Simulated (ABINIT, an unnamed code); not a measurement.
# Excitons of K2LiAlH6 (Fm-3m): kernels and approximations, part 2 of 3

Wanted: excitons and ε₂ of K2LiAlH6 (Fm-3m), with cost.

ABINIT 10.8.3.22 (patched build) and the unnamed code; LDA and many-body steps on it, plane waves. Known limits of the many-body steps: not at the basis limit; coarse k mesh; bindings not settled in the k mesh.

So far. Step 5 (Excitons): The lowest state lies at 3.805 eV, 0.847 eV under the direct gap. Step 6 (Triplet (no exchange term)): The lowest triplet lies at 3.721 eV; without spin-orbit coupling triplets are dark, so no spectrum is read.

### 7. Beyond Tamm-Dancoff

Level of this step: Bethe-Salpeter equation on LDA with a scissors shift, plane waves, norm-conserving pseudopotentials (ABINIT).

Input file run.abi:

```
acell 3*1.0 Angstrom
rprim 
  -0.000000000000 3.880349530400 3.880349530400
  3.880349530400 0.000000000000 3.880349530400
  3.880349530400 3.880349530400 0.000000000000
ntypat 4
znucl 19 3 13 1
natom 10
typat 1 1 2 3 4 4 4 4 4 4
xred 
  0.750000000000 0.750000000000 0.750000000000
  0.250000000000 0.250000000000 0.250000000000
  0.500000000000 0.500000000000 0.500000000000
  0.000000000000 -0.000000000000 -0.000000000000
  0.772107360000 0.227892640000 0.227892640000
  0.772107360000 0.227892640000 0.772107360000
  0.227892640000 0.772107360000 0.772107360000
  0.227892640000 0.772107360000 0.227892640000
  0.227892640000 0.227892640000 0.772107360000
  0.772107360000 0.772107360000 0.227892640000
pp_dirpath "pseudos"
pseudos "K.upf, Li.upf, Al.upf, H.upf"
ecut 33
ngkpt 2 2 2
nshiftk 1
shiftk 0 0 0
kptopt 1
chksymbreak 0
istwfk *1
occopt 1
irdwfk 1
optdriver 99
bs_calctype 1
mbpt_sciss 1.926 eV
bs_loband 11
nband 19
bs_exchange_term 1
bs_coulomb_term 11
bs_coupling 1
bs_algorithm 1
bs_freq_mesh 0 9 0.05 eV
zcut 0.15 eV
ecuteps 3.6
ecutwfn 16.5
inclvkb 2
irdscr 1
indata_prefix "in"
outdata_prefix "out"
tmpdata_prefix "tmp"
```

On the command line:

```
abinit run.abi > log
```

Numbers of over 12 decimals in the logs are rounded to 6 here.

What it wrote:

```text
.Version 10.8.3.22 of ABINIT. v10.8.2 released Aug 2026.

 Symmetries : space group Fm -3 m (#225); Bravais cF (face-center cubic)
[... echo of the input left out ...]
== DATASET  1 ==================================================================
-   mpi_nproc: 1, omp_nthreads: -1 (-1 if OMP is not activated)

--- !DatasetInfo
iteration_state: {dtset: 1, }
dimensions: {natom: 10, nkpt: 3, mband: 19, nsppol: 1, nspinor: 1, nspden: 1, mpw: 2565, }
cutoff_energies: {ecut:  16.5, pawecutdg:  -1.0, }
electrons: {nelect:   3.00000000E+01, charge:   0.00000000E+00, occopt:   1.00000000E+00, tsmear:   1.00000000E-02, }

 Exciton: Calculation of dielectric properties by solving the Bethe-Salpeter equation
 in frequency domain and reciprocal space on a transitions basis set.
 Based on a program developed by L. Reining, V. Olevano, F. Sottile,
 S. Albrecht, and G. Onida. Incorporated in ABINIT by M. Giantomassi.

.Using double precision arithmetic ; gwpc =  8

[... cell and pseudopotentials left out ...]
--------------------------------------------------------------------------------

 ==== K-mesh for the wavefunctions ====
 Number of points in the irreducible wedge :     3
[... list of points left out ...]
 Together with 48 symmetry operations and time-reversal symmetry
 yields     8 points in the full Brillouin Zone.

 ==== Q-mesh for the screening function ====
 Number of points in the irreducible wedge :     3
[... list of points left out ...]
 Together with 48 symmetry operations and time-reversal symmetry
 yields     8 points in the full Brillouin Zone.

 vcoul_init : cutoff-mode = AUXILIARY_FUNCTION
 q-points for optical limit:   1
     1)      0.000010    0.000020    0.000030
 setmesh: FFT mesh size selected  =    27x   27x   27
[...]
q = (  0.000000  1.347594  0.000000) [r.l.u.]
 q = (  0.000000  0.000000  1.347594) [r.l.u.]
 q = ( -0.000000  1.167051  1.167051) [r.l.u.]
 q = (  1.167051  0.000000  1.167051) [r.l.u.]
 q = (  1.167051  1.167051  0.000000) [r.l.u.]
 Number of electrons calculated from density =   29.9901; Expected =   30.0000
 average of density, n =  0.038031
 r_s =    1.8447
 omega_plasma =   18.8116 [eV]

. Writing resonant excitonic Hamiltonian on file out_BSR; file size=   0.00 [Gb].
. Writing coupling excitonic Hamiltonian on file out_BSC; file size=   0.00 [Gb].
. Direct diagonalization of the full excitonic Hamiltonian, Matrix size= 320
. Using LAPACK sequential version to solve FHv = ev with H positive definite.
 First excitonic eigenvalue:    3.81 [eV].
 Last  excitonic eigenvalue:   10.85 [eV].

 GW  direct gap       4.65  0.00 [eV]
 EXC direct gap       3.81  0.00 [eV]
 EXC binding energy   0.84  0.00 [eV]

 Excitonic eigenvalues up to the GW energy gap [eV]
161 (  3.81  0.00)
162 (  3.82  0.00)
163 (  4.43  0.00)
164 (  4.43  0.00)
165 (  4.47  0.00)

 Macroscopic dielectric function:
 omega [eV] <KS_RPA_nlf>  <GW_RPA_nlf>  <BSE>
   0.0000   3.8979   0.0000   3.1266   0.0000   3.4463  -0.0000
   0.0500   3.8982   0.0016   3.1267   0.0006   3.4465   0.0010
   0.1000   3.8989   0.0032   3.1270   0.0012   3.4470   0.0020
[...]
0.4000   3.9148   0.0128   3.1331   0.0049   3.4572   0.0082
   0.4500   3.9193   0.0144   3.1349   0.0056   3.4600   0.0092

 Writing KS-RPA macroscopic dielectric function without local fields to file: out_RPA_NLF_MDF
 Writing GW-RPA macroscopic dielectric function without local fields to file: out_GW_NLF_MDF
 Writing EXC Macroscopic dielectric function to file: out_EXC_MDF

== END DATASET(S) ==============================================================
================================================================================

 -outvars: echo values of variables after computation  --------
           etotal      0.0000000000E+00
            nband          19
             nkpt           3
          spgroup         225
 [... the other variables as echoed above ...]

 Calculation completed.
```

This step gave:

| Property | Result |
| --- | --- |
| direct gap of the transition levels | 4.652 eV |
| transitions in the window | 160 |
| lowest state | 3.81 eV |
| binding of the lowest state below the direct gap | 0.8417 eV |
| Coulomb term of one mesh cell | 0.9896 eV |

The binding is 0.85 times the screened Coulomb term of one mesh cell (0.99 eV), so it is not shown settled.

The lowest state lies at 3.810 eV, 0.842 eV under the direct gap.

The ε₂ has structure finer than the step of the table below, so its rows give means over 0.25 eV, whole bins alone (the curve runs from 0 to 9 eV). Peaks (eV: height): BSE 5.750: 29.1; no electron-hole interaction 6.650: 15.6, 7.100: 17.3; Kohn-Sham, no shift 4.750: 15.6, 5.150: 17.2, 8.250: 4.15.

Mean over the three Cartesian directions of q; broadening 0.15 eV; transition window only. Limits: finite bands, cutoff and mesh; coarse k mesh; exciton not shown settled in the k mesh. ε₂ against photon energy; means over each step:

| photon energy (eV) | BSE | no electron-hole interaction | Kohn-Sham, no shift |
| --- | --- | --- | --- |
| 0.25 | 0.00507 | 0.00308 | 0.00791 |
| 0.50 | 0.0103 | 0.00619 | 0.0161 |
| 0.75 | 0.0157 | 0.00938 | 0.0247 |
| 1.00 | 0.0215 | 0.0127 | 0.0341 |
| 1.25 | 0.0277 | 0.0163 | 0.0446 |
| 1.50 | 0.0347 | 0.0201 | 0.0566 |
| 1.75 | 0.0425 | 0.0243 | 0.0708 |
| 2.00 | 0.0516 | 0.0289 | 0.0879 |
| 2.25 | 0.0622 | 0.0340 | 0.109 |
| 2.50 | 0.0750 | 0.0399 | 0.136 |
| 2.75 | 0.0906 | 0.0466 | 0.173 |
| 3.00 | 0.110 | 0.0545 | 0.223 |
| 3.25 | 0.135 | 0.0637 | 0.295 |
| 3.50 | 0.169 | 0.0749 | 0.408 |
| 3.75 | 0.215 | 0.0886 | 0.599 |
| 4.00 | 0.280 | 0.106 | 0.974 |
| 4.25 | 0.379 | 0.128 | 1.93 |
| 4.50 | 0.539 | 0.156 | 5.82 |
| 4.75 | 0.820 | 0.195 | 13.5 |
| 5.00 | 1.42 | 0.250 | 12.5 |
| 5.25 | 3.05 | 0.331 | 16.6 |
| 5.50 | 10.2 | 0.461 | 12.2 |
| 5.75 | 24.9 | 0.689 | 8.69 |
| 6.00 | 14.8 | 1.17 | 6.45 |
| 6.25 | 9.43 | 2.53 | 2.93 |
| 6.50 | 5.99 | 8.60 | 1.27 |
| 6.75 | 4.08 | 12.9 | 0.956 |
| 7.00 | 2.89 | 14.4 | 0.592 |
| 7.25 | 2.95 | 15.9 | 0.425 |
| 7.50 | 1.22 | 10.8 | 0.400 |
| 7.75 | 0.715 | 7.75 | 0.532 |
| 8.00 | 0.563 | 5.73 | 1.32 |
| 8.25 | 0.349 | 2.13 | 3.42 |
| 8.50 | 0.284 | 1.14 | 1.39 |
| 8.75 | 0.292 | 0.852 | 0.454 |

### 8. RPA with local fields (no direct term)

run.abi, as its differences from that of step 7:

```diff
@@ -35,8 +35,8 @@
 bs_loband 11
-nband 19
+nband 23
 bs_exchange_term 1
-bs_coulomb_term 11
-bs_coupling 1
-bs_algorithm 1
-bs_freq_mesh 0 9 0.05 eV
+bs_coulomb_term 0
+bs_coupling 0
+bs_algorithm 2
+bs_freq_mesh 0 11 0.1 eV
 zcut 0.15 eV
@@ -46,2 +46,4 @@
 irdscr 1
+bs_haydock_niter 300
+bs_haydock_tol -0.02 0
 indata_prefix "in"
```

On the command line:

```
abinit run.abi > log
```

What it wrote:

```text
.Version 10.8.3.22 of ABINIT. v10.8.2 released Aug 2026.

 Symmetries : space group Fm -3 m (#225); Bravais cF (face-center cubic)
[... echo of the input left out ...]
== DATASET  1 ==================================================================
-   mpi_nproc: 1, omp_nthreads: -1 (-1 if OMP is not activated)

--- !DatasetInfo
iteration_state: {dtset: 1, }
dimensions: {natom: 10, nkpt: 3, mband: 23, nsppol: 1, nspinor: 1, nspden: 1, mpw: 2565, }
cutoff_energies: {ecut:  16.5, pawecutdg:  -1.0, }
[...]
0.1000   4.2802   0.0033   3.4380   0.0013   3.2998   0.0011
   0.2000   4.2835   0.0066   3.4393   0.0026   3.3009   0.0022
[...]
0.8000   4.3512   0.0278   3.4658   0.0107   3.3235   0.0091
   0.9000   4.3710   0.0317   3.4734   0.0122   3.3300   0.0103

== END DATASET(S) ==============================================================
================================================================================

 -outvars: echo values of variables after computation  --------
           etotal      0.0000000000E+00
            nband          23
             nkpt           3
          spgroup         225
 [... the other variables as echoed above ...]

 Calculation completed.
```

This step gave:

```
direct gap of the transition levels : 4.652 eV
transitions in the window           : 320
```

### 9. Dielectric constant by perturbation theory

This step: unnamed code; DFT, LDA, linear response to an electric field, plane waves, PAW.

ε∞ sets how strongly the crystal screens. Perturbation theory gives it with local fields and without a sum over empty bands.

Input file input.yaml:

```yaml
crystal:
  lattice:
    - [0.0, 3.8803495304, 3.8803495304]
    - [3.8803495304, 0.0, 3.8803495304]
    - [3.8803495304, 3.8803495304, 0.0]
  atoms:
    - { symbol: K, position: [0.75, 0.75, 0.75] }
    - { symbol: K, position: [0.25, 0.25, 0.25] }
    - { symbol: Li, position: [0.5, 0.5, 0.5] }
    - { symbol: Al, position: [0.0, 0.0, 0.0] }
    - { symbol: H, position: [0.77210736, 0.22789264, 0.22789264] }
    - { symbol: H, position: [0.77210736, 0.22789264, 0.77210736] }
    - { symbol: H, position: [0.22789264, 0.77210736, 0.77210736] }
    - { symbol: H, position: [0.22789264, 0.77210736, 0.22789264] }
    - { symbol: H, position: [0.22789264, 0.22789264, 0.77210736] }
    - { symbol: H, position: [0.77210736, 0.77210736, 0.22789264] }
kpoints:
  mp_grid: { grid: [6, 6, 6] }
hamiltonian:
  xc: lda
scf:
  occupations: { method: fixed }
dielectric: {}
```

On the command line:

```
dft run input.yaml --threads 1 --pin off --max-ram 1382MiB --backend cpu --events-out ev --progress --plain --runs-dir out
```

What it wrote:

```text
Engine: dft, aarch64-unknown-linux-gnu
Pseudopotentials: kind: paw
Pseudopotential: K, paw, valence charge 9, recommended cutoff 420 eV (normal), K.paw
Pseudopotential: Li, paw, valence charge 3, recommended cutoff 420 eV (normal), Li.paw
Pseudopotential: Al, paw, valence charge 3, recommended cutoff 420 eV (normal), Al.paw
Pseudopotential: H, paw, valence charge 1, recommended cutoff 420 eV (normal), H.paw
[...]
site 5:
[...]
site 6:
[...]
site 7:
[...]
site 8:
[...]
0.00000    0.00000   -1.21750
    site 9:
        -0.71484   -0.00000   -0.00000
        -0.00000   -0.71484    0.00000
        -0.00000    0.00000   -1.21750
  Z* charge neutrality: 6.366e-6 e pre-enforcement
  k-mesh period / interband length: 32.9 Å / 1.60 Å = 20.61 at k = (0.0000, -0.5000, -0.5000), direct gap 3.367 eV — 14 or more, which is no proof of convergence
[key lines of the parts left out:]
SCF converged after 8 iterations
Free energy (F): -3804.049910 eV
Fermi energy:    2.916884 eV
```

Elapsed: 26 s, on 1 thread; peak memory 0.55 GiB.

The field response gives a mean ε∞ of 3.71, which the model screening below takes as its input.

### 10. Model screening

This step: ABINIT 10.8.3.22 (patched build); Bethe-Salpeter equation on LDA with a scissors shift, plane waves, norm-conserving pseudopotentials.

run.abi, as its differences from that of step 8:

```diff
@@ -37,3 +37,3 @@
 bs_exchange_term 1
-bs_coulomb_term 0
+bs_coulomb_term 21
 bs_coupling 0
@@ -45,3 +45,4 @@
 inclvkb 2
-irdscr 1
+mdf_epsinf 3.71
+irdden 1
 bs_haydock_niter 300
```

On the command line:

```
abinit run.abi > log
```

What it wrote:

```text
.Version 10.8.3.22 of ABINIT. v10.8.2 released Aug 2026.

 Symmetries : space group Fm -3 m (#225); Bravais cF (face-center cubic)
[... echo of the input left out ...]
== DATASET  1 ==================================================================
-   mpi_nproc: 1, omp_nthreads: -1 (-1 if OMP is not activated)

--- !DatasetInfo
iteration_state: {dtset: 1, }
dimensions: {natom: 10, nkpt: 3, mband: 23, nsppol: 1, nspinor: 1, nspden: 1, mpw: 2565, }
cutoff_energies: {ecut:  16.5, pawecutdg:  -1.0, }
[...]
0.1000   4.2802   0.0033   3.4380   0.0013   3.9320   0.0023
   0.2000   4.2835   0.0066   3.4393   0.0026   3.9343   0.0046
[...]
0.8000   4.3512   0.0278   3.4658   0.0107   3.9813   0.0192
   0.9000   4.3710   0.0317   3.4734   0.0122   3.9949   0.0218

== END DATASET(S) ==============================================================
================================================================================

 -outvars: echo values of variables after computation  --------
           etotal      0.0000000000E+00
            nband          23
             nkpt           3
          spgroup         225
 [... the other variables as echoed above ...]

 Calculation completed.
```

This step gave:

```yaml
direct_gap_of_the_transition_levels: 4.652 eV
transitions_in_the_window: 320
coulomb_term_of_one_mesh_cell: 1.126 eV
```

### 11. Empty states on the mesh, 4×4×4 mesh, 37 bands

This step: DFT, LDA, plane waves, norm-conserving pseudopotentials.

run.abi, as its differences from that of step 10:

```diff
@@ -23,28 +23,15 @@
 ecut 33
-ngkpt 2 2 2
+ngkpt 4 4 4
 nshiftk 1
-shiftk 0 0 0
-kptopt 1
+shiftk 0.11 0.21 0.31
+kptopt 3
 chksymbreak 0
+iscf -2
+irdden 1
 istwfk *1
-occopt 1
-irdwfk 1
-optdriver 99
-bs_calctype 1
-mbpt_sciss 1.926 eV
-bs_loband 11
-nband 23
-bs_exchange_term 1
-bs_coulomb_term 21
-bs_coupling 0
-bs_algorithm 2
-bs_freq_mesh 0 11 0.1 eV
-zcut 0.15 eV
-ecuteps 3.6
-ecutwfn 16.5
-inclvkb 2
-mdf_epsinf 3.71
-irdden 1
-bs_haydock_niter 300
-bs_haydock_tol -0.02 0
+nband 37
+nbdbuf 4
+tolwfr 1e-09
+nstep 60
+prtvol 0
 indata_prefix "in"
```

On the command line:

```
abinit run.abi > log
```

What it wrote:

```text
.Version 10.8.3.22 of ABINIT. v10.8.2 released Aug 2026.

 Symmetries : space group Fm -3 m (#225); Bravais cF (face-center cubic)
[... echo of the input left out ...]
== DATASET  1 ==================================================================
-   mpi_nproc: 1, omp_nthreads: -1 (-1 if OMP is not activated)

--- !DatasetInfo
iteration_state: {dtset: 1, }
dimensions: {natom: 10, nkpt: 64, mband: 37, nsppol: 1, nspinor: 1, nspden: 1, mpw: 7174, }
cutoff_energies: {ecut:  33.0, pawecutdg:  -1.0, }
[...]
0.26865    0.26939    0.27324    0.28792    0.29143    0.29212    0.36870    0.37242
   0.41003    0.41173    0.41355    0.45943    0.46049    0.46143    0.47025    0.47129
   0.48198    0.50435    0.61353    0.61383    0.61831
 prteigrs : prtvol=0 or 1, do not print more k-points.

== END DATASET(S) ==============================================================
================================================================================

 -outvars: echo values of variables after computation  --------
            nband          37
             nkpt          64
          spgroup         225
 [... the other variables as echoed above ...]

 Calculation completed.
```

This step gave:

```yaml
gap: 2.258 eV
k_of_the_valence_top: 0.0275, -0.4475, -0.4225
k_of_the_conduction_bottom: 0.0275, 0.0525, 0.0775
least_direct_gap: 2.791 eV
k_points_computed: 64
lowest_point_of_the_top_converged_band_above_the_valence_top: 10.49 eV
```

On this mesh the gap is 2.258 eV.

### 12. Denser, shifted k mesh (4×4×4)

This step: Bethe-Salpeter equation on LDA with a scissors shift, plane waves, norm-conserving pseudopotentials.

run.abi, as its differences from that of step 11:

```diff
@@ -28,10 +28,23 @@
 chksymbreak 0
-iscf -2
+istwfk *1
+occopt 1
+irdwfk 1
+optdriver 99
+bs_calctype 1
+mbpt_sciss 1.926 eV
+bs_loband 11
+nband 23
+bs_exchange_term 1
+bs_coulomb_term 21
+bs_coupling 0
+bs_algorithm 2
+bs_freq_mesh 0 11 0.1 eV
+zcut 0.15 eV
+ecuteps 3
+ecutwfn 16.5
+inclvkb 2
+mdf_epsinf 3.71
 irdden 1
-istwfk *1
-nband 37
-nbdbuf 4
-tolwfr 1e-09
-nstep 60
-prtvol 0
+bs_haydock_niter 300
+bs_haydock_tol -0.02 0
 indata_prefix "in"
```

On the command line:

```
abinit run.abi > log
```

What it wrote:

```text
.Version 10.8.3.22 of ABINIT. v10.8.2 released Aug 2026.

 Symmetries : space group Fm -3 m (#225); Bravais cF (face-center cubic)
[... echo of the input left out ...]
== DATASET  1 ==================================================================
-   mpi_nproc: 1, omp_nthreads: -1 (-1 if OMP is not activated)

--- !DatasetInfo
iteration_state: {dtset: 1, }
dimensions: {natom: 10, nkpt: 64, mband: 23, nsppol: 1, nspinor: 1, nspden: 1, mpw: 2556, }
cutoff_energies: {ecut:  16.5, pawecutdg:  -1.0, }
[...]
0.1000   3.4178   0.0020   2.8399   0.0009   3.2306   0.0015
   0.2000   3.4198   0.0041   2.8408   0.0017   3.2321   0.0031
[...]
0.8000   3.4610   0.0168   2.8581   0.0070   3.2633   0.0127
   0.9000   3.4730   0.0191   2.8631   0.0079   3.2723   0.0144

== END DATASET(S) ==============================================================
================================================================================

 -outvars: echo values of variables after computation  --------
           etotal      0.0000000000E+00
            nband          23
             nkpt          64
          spgroup         225
 [... the other variables as echoed above ...]

 Calculation completed.
```

Numbers from this step:

```yaml
direct_gap_of_the_transition_levels: 4.717 eV
transitions_in_the_window: 2560
coulomb_term_of_one_mesh_cell: 0.5629 eV
```

The ε₂ has structure finer than the step of the table below, so its rows give means over 0.5 eV, whole bins alone (the curve runs from 0 to 10.9 eV). Peaks (eV: height): BSE 6.10: 15.7; no electron-hole interaction 7.30: 8.91, 8.10: 8.38; Kohn-Sham, no shift 5.40: 8.94, 6.20: 8.29.

Mean over the three Cartesian directions of q; broadening 0.15 eV; transition window only. Limits: finite bands, cutoff and mesh; exciton not shown settled in the k mesh. Table of ε₂ by photon energy; means over each step:

| photon energy (eV) | BSE | no electron-hole interaction | Kohn-Sham, no shift |
| --- | --- | --- | --- |
| 0.5 | 0.00781 | 0.00432 | 0.0103 |
| 1.0 | 0.0162 | 0.00888 | 0.0216 |
| 1.5 | 0.0259 | 0.0139 | 0.0353 |
| 2.0 | 0.0379 | 0.0197 | 0.0533 |
| 2.5 | 0.0540 | 0.0268 | 0.0799 |
| 3.0 | 0.0769 | 0.0359 | 0.125 |
| 3.5 | 0.113 | 0.0480 | 0.227 |
| 4.0 | 0.175 | 0.0654 | 0.522 |
| 4.5 | 0.308 | 0.0926 | 1.63 |
| 5.0 | 0.706 | 0.142 | 5.36 |
| 5.5 | 3.13 | 0.257 | 8.21 |
| 6.0 | 11.8 | 0.623 | 7.58 |
| 6.5 | 10.7 | 1.95 | 6.10 |
| 7.0 | 5.09 | 6.18 | 3.66 |
| 7.5 | 3.64 | 7.96 | 3.06 |
| 8.0 | 2.09 | 7.70 | 2.55 |
| 8.5 | 1.79 | 5.56 | 2.63 |
| 9.0 | 1.56 | 3.55 | 1.98 |
| 9.5 | 1.59 | 2.95 | 1.25 |
| 10.0 | 1.26 | 2.55 | 0.903 |
| 10.5 | 1.01 | 2.59 | 0.489 |

### 13. Empty states on the mesh, 4×4×4 mesh, 37 bands

This step: DFT, LDA, plane waves, norm-conserving pseudopotentials.

run.abi, as its differences from that of step 12:

```diff
@@ -28,23 +28,10 @@
 chksymbreak 0
+iscf -2
+irdden 1
 istwfk *1
-occopt 1
-irdwfk 1
-optdriver 99
-bs_calctype 1
-mbpt_sciss 1.926 eV
-bs_loband 11
-nband 23
-bs_exchange_term 1
-bs_coulomb_term 21
-bs_coupling 0
-bs_algorithm 2
-bs_freq_mesh 0 11 0.1 eV
-zcut 0.15 eV
-ecuteps 3
-ecutwfn 16.5
-inclvkb 2
-mdf_epsinf 3.71
-irdden 1
-bs_haydock_niter 300
-bs_haydock_tol -0.02 0
+nband 37
+nbdbuf 4
+tolwfr 1e-09
+nstep 60
+prtvol 0
 indata_prefix "in"
```

On the command line:

```
abinit run.abi > log
```

What it wrote:

```text
.Version 10.8.3.22 of ABINIT. v10.8.2 released Aug 2026.

 Symmetries : space group Fm -3 m (#225); Bravais cF (face-center cubic)
[... echo of the input left out ...]
== DATASET  1 ==================================================================
-   mpi_nproc: 1, omp_nthreads: -1 (-1 if OMP is not activated)

--- !DatasetInfo
iteration_state: {dtset: 1, }
dimensions: {natom: 10, nkpt: 64, mband: 37, nsppol: 1, nspinor: 1, nspden: 1, mpw: 7174, }
cutoff_energies: {ecut:  33.0, pawecutdg:  -1.0, }
[...]
0.26865    0.26939    0.27324    0.28792    0.29143    0.29212    0.36870    0.37242
   0.41003    0.41173    0.41355    0.45943    0.46049    0.46143    0.47025    0.47129
   0.48198    0.50435    0.61353    0.61383    0.61831
 prteigrs : prtvol=0 or 1, do not print more k-points.

== END DATASET(S) ==============================================================
================================================================================

 -outvars: echo values of variables after computation  --------
            nband          37
             nkpt          64
          spgroup         225
 [... the other variables as echoed above ...]

 Calculation completed.
```

Numbers from this step:

* gap: 2.258 eV
* k of the valence top: 0.0275, -0.4475, -0.4225
* k of the conduction bottom: 0.0275, 0.0525, 0.0775
* least direct gap: 2.791 eV
* k points computed: 64
* lowest point of the top converged band, above the valence top: 10.49 eV

On this mesh the gap is 2.258 eV.

[end of part 2 of 3]

[Paths, hosts, dates, memory and timing lines, banners, echoed tables and standing remarks are left out of the program output.]

[Logs are printed without paths, hosts, clocks, repeated set-up lines and the standing remarks that a program may print on its own settings, such as how far it seeks lower states.]

[Runs of the session that timed out or met a known fault of the program may be left out.]

[Hosts, paths, dates, database ids (printed as entryN), source tags and the programs' standing remarks are cut or masked in the printed files.]

[G0W0 gaps are taken among the corrected bands and points alone; a level outside them can change the order at an edge.]

[Where the unnamed code stands beside ABINIT at settings called matched, ABINIT's density can come from a denser mesh and the files from another edition; pairs whose starting gaps differed by over 0.03 eV were left out, so agreement reads better than it is.]
